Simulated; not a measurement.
# SnSe2 (model structure): what the settings do to the optical spectrum, part 2 of 2

How far do the settings move the optical read-outs of SnSe2 (model structure)? The cell was made here by substitution or stacking, whether or not such a phase is known.

DFT, PBE, plane-wave PAW, default files, scalar-relativistic, independent-particle optical response without local fields.

So far. Step 4 (Scissors of 0.5 eV): The static polarisability goes from 5.33 to 4.68 Å, the least direct gap goes from 1.12 to 1.62 eV, the onset goes from 1.36 to 1.77 eV and the strongest peak goes from 4.44 to 4.94 eV, at about the same cost. Step 5 (Settings drawn wide): The static polarisability stays at 5.33 Å, the least direct gap stays at 1.12 eV, the onset stays at 1.36 eV and the strongest peak stays at 4.44 eV, at about the same cost.

**7. Sum at the mesh points, 14×14×1 (continued)**

The absorbance of the free sheet has structure finer than the step of the table below, so its rows give means over 1 eV, whole bins alone (the curve runs from 0 to 20 eV). Peaks (eV: height): base run 3.3: 21.6, 4.5: 24.2, 5.7: 16.9, 6.0: 17.2, 8.4: 13.1; sum at the mesh points, 14×14×1 3.4: 25.6, 4.0: 16.5, 4.3: 24.1, 4.8: 23.4, 5.7: 19.5, 6.0: 17.0, 8.2: 14.6.

The runs together. Absorbance of the free sheet against photon energy; means over each step:

| photon energy (eV) | base run (%) | sum at the mesh points, 14×14×1 (%) |
| --- | --- | --- |
| 1 | 0.169 | 0.205 |
| 2 | 3.27 | 3.36 |
| 3 | 12.0 | 12.3 |
| 4 | 14.5 | 14.0 |
| 5 | 14.9 | 14.4 |
| 6 | 14.3 | 14.4 |
| 7 | 5.82 | 5.99 |
| 8 | 8.75 | 8.73 |
| 9 | 8.65 | 8.61 |
| 10 | 4.83 | 4.78 |
| 11 | 5.53 | 5.63 |
| 12 | 4.26 | 4.29 |
| 13 | 3.80 | 3.71 |
| 14 | 2.91 | 2.92 |
| 15 | 2.51 | 2.55 |
| 16 | 1.65 | 1.64 |
| 17 | 1.88 | 1.84 |
| 18 | 1.47 | 1.47 |
| 19 | 1.25 | 1.25 |

The static polarisability goes from 5.33 to 5.34 Å and the least direct gap goes from 1.12 to 1.10 eV, in 39 % of the base run's time.

**8. Spin-orbit coupling**

Spin-orbit coupling splits p, d and f bands, most on heavy atoms, and doubles the states to solve for.

This step: DFT, PBE, plane-wave PAW, default files, with spin-orbit coupling, independent-particle optical response without local fields.

The input, input.yaml:

```yaml
crystal:
  lattice:
    - [3.8693540895, 0.0, 0.0]
    - [-1.9346770448, 3.3509589378, 0.0]
    - [0.0, 0.0, 18.19]
  atoms:
    - { symbol: Sn, position: [0.3333333333, 0.6666666667, 0.5] }
    - { symbol: Se, position: [0.0, 0.0, 0.5877472583] }
    - { symbol: Se, position: [0.6666666667, 0.3333333333, 0.4122527417] }
kpoints:
  mp_grid: { grid: [8, 8, 1] }
scf:
  occupations: { method: fixed }
hamiltonian:
  xc: pbe
  pseudopotentials: { kind: paw_fr }
magnetization:
  noncollinear: true
  spin_orbit: true
output:
  optics:
    e_range: [0, 20]
    de: 0.05
    sigma: 0.1
    nscf_kmesh: { grid: [15, 15, 1] }
    bands: { spectra_wanted_up_to: 20 }
```

The run is started by

```sh
> dft run input.yaml --threads 4 --pin off --max-ram 8192MiB --backend cpu --events-out ev --progress --plain --runs-dir out
```

Numbers of over 12 decimals in the logs are rounded to 6 here.

The log of the run:

```text
[...]
Crystal: 3 atoms, lattice volume = 235.852 Å³
Basis set: ecut = 420 eV, 4645 PW (Γ)
Bands: 56, of which v1, the nominal top of the filled ones, is band 46 counted from 1 (45 counted from 0)
[...]
k-points: 10 of 64
[...]
SCF 1 converged in 10 iterations: F = -16965.858961 eV  dr2 = 7.79e-13
[...]
SCF converged after 10 iterations
Magnetization: |M| = 0.0000 μB,  M = (+0.0000, +0.0000, +0.0000) μB
[...]
Free energy (F): -16965.858961 eV
[...]
Fermi energy:    -1.400303 eV
[...]
(head of the table of spectra)
# eps_inf(xx yy zz) = 4.714332 4.714332 3.405855
# eps_inf_bands = all
# eps_inf_summed_bands(xx yy zz) = 4.693435 4.693435 3.384907
# eps_inf_completed(xx yy zz) = 4.714332 4.714332 3.405855
# k_sum = mesh_cells
# eps2_relative_error = 0.0013
# eps_inf_relative_error = 0.0039
# f_sum_n_eff(xx yy zz) = 21.018691 21.018691 20.970643 of n_electrons = 46.000000
# f_sum_n_eff_momentum_only(xx yy zz) = 17.106274 17.106274 17.016308
# n_bands = 192
# n_bands_set_by = photon_energy
# valid_up_to_ev = 26.243506
# evaluated_top_ev = 77.050000
# all_electron_strengths = true
# band_completion = completed
# lanczos_steps = 5
# wanted_up_to_ev = 20.000000
# change_inside_cells = 0.0003 (estimated)
```

Elapsed: 7.3 min, on 4 threads of AMD EPYC 7R43, shared host; peak memory 2.7 GiB.

Read-outs, printed or worked out from the files:

- static polarisability along x: 5.377 Å
- onset (0.5 % absorbance, or the direct gap if higher): 1.341 eV
- strongest absorbance peak: 4.377 eV
- peak absorbance: 24.75 %
- least direct gap on the mesh: 1.097 eV
- bands summed: 192
- spectra valid up to: 26.24 eV
- program's estimate of the k-sum error in Im epsilon: 0.13 %
- electrons in the f-sum: 21.02

The absorbance of the free sheet has structure finer than the step of the table below, so its rows give means over 0.5 eV, whole bins alone (the curve runs from 0 to 20 eV). Peaks (eV: height): base run 3.30: 21.6, 4.45: 24.2, 5.65: 16.9, 6.05: 17.2, 8.40: 13.1; spin-orbit coupling 3.25: 20.4, 4.40: 24.5, 5.60: 16.9, 6.05: 16.8, 6.40: 14.8, 8.40: 13.1.

The runs together. Absorbance of the free sheet against photon energy; means over each step:

| photon energy (eV) | base run (%) | spin-orbit coupling (%) |
| --- | --- | --- |
| 0.5 | 0 | 0 |
| 1.0 | 0.0660 | 0.0836 |
| 1.5 | 0.898 | 0.935 |
| 2.0 | 3.32 | 3.59 |
| 2.5 | 5.35 | 5.50 |
| 3.0 | 12.6 | 12.6 |
| 3.5 | 14.3 | 14.5 |
| 4.0 | 13.0 | 13.3 |
| 4.5 | 19.7 | 18.8 |
| 5.0 | 14.6 | 14.7 |
| 5.5 | 13.6 | 13.8 |
| 6.0 | 14.9 | 13.7 |
| 6.5 | 9.34 | 10.1 |
| 7.0 | 5.78 | 6.03 |
| 7.5 | 4.87 | 4.92 |
| 8.0 | 8.77 | 8.78 |
| 8.5 | 12.0 | 11.8 |
| 9.0 | 8.12 | 8.35 |
| 9.5 | 6.57 | 6.49 |
| 10.0 | 4.72 | 4.79 |
| 10.5 | 4.37 | 4.47 |
| 11.0 | 5.90 | 5.84 |
| 11.5 | 5.04 | 5.07 |
| 12.0 | 4.19 | 4.21 |
| 12.5 | 4.05 | 4.03 |
| 13.0 | 3.62 | 3.68 |
| 13.5 | 3.70 | 3.66 |
| 14.0 | 2.90 | 2.96 |
| 14.5 | 2.62 | 2.63 |
| 15.0 | 2.62 | 2.59 |
| 15.5 | 1.97 | 2.01 |
| 16.0 | 1.60 | 1.62 |
| 16.5 | 1.65 | 1.67 |
| 17.0 | 2.10 | 2.08 |
| 17.5 | 1.56 | 1.58 |
| 18.0 | 1.52 | 1.50 |
| 18.5 | 1.30 | 1.32 |
| 19.0 | 1.17 | 1.17 |
| 19.5 | 1.42 | 1.43 |

The static polarisability goes from 5.33 to 5.38 Å, the least direct gap goes from 1.12 to 1.10 eV, the onset goes from 1.36 to 1.34 eV and the strongest peak goes from 4.44 to 4.38 eV, at 12 times the base run's time.

**9. Cost and result**

Missteps, static runs and runs along another axis are left out of this table.

Times are for 4 threads of AMD EPYC 7R43, shared host. The series side by side:

| no. | run | least direct gap on the mesh (eV) | static polarisability along x (Å) | time | memory (GiB) |
| --- | --- | --- | --- | --- | --- |
| 1 | spectrum | 1.116 | 5.325 | 36 s | 1.4 |
| 2 | scissors of 0.5 eV | 1.616 | 4.680 | 36 s | 1.4 |
| 3 | settings drawn wide | 1.116 | 5.325 | 36 s | 1.4 |
| 4 | sum at the mesh points, 14×14×1 (k not converged) | 1.101 | 5.341 | 14 s | 0.88 |
| 5 | spin-orbit coupling | 1.097 | 5.377 | 7.3 min | 2.7 |

**10. Results**

| Item | Value |
| --- | --- |
| static polarisability along x | 5.33 Å |
| onset (0.5 % absorbance, or the direct gap if higher) | 1.36 eV |
| strongest absorbance peak | 4.44 eV |
| peak absorbance | 24.2 % |

The static polarisability, missteps apart, moves most in “scissors of 0.5 eV” (-12 %). It changes by under 1 % in “spin-orbit coupling”, “sum at the mesh points, 14×14×1” and “settings drawn wide”. In the base run the highest peak of the absorbance is 24.2 % of normally incident light, at 4.44 eV (E ∥ x, up to 20 eV). Across the runs of step 9 the least direct gap on the mesh runs from 1.10 eV (spin-orbit coupling) to 1.62 eV (scissors of 0.5 eV), while the wall time spans a factor of 31. Excitons and phonon-assisted transitions are missing, and so are local fields; PBE gaps are as a rule too small, which pulls the onset down and the polarisability up. In the base run ε includes the program's bounded estimate of what the bands above those summed add. Spin-orbit coupling is left out of the base run although heavy atoms are present. In the base run the cell is 18.2 Å high, and the in-plane polarisability is (ε − 1) times that height over 4π; a run in another cell uses its own height.

[Logs are printed without paths, hosts, clocks, repeated set-up lines and the standing remarks that a program may print on its own settings, such as how far it seeks lower states.]

[Hosts, paths, dates, database ids (printed as entryN), source tags and the programs' standing remarks are cut or masked in the printed files.]
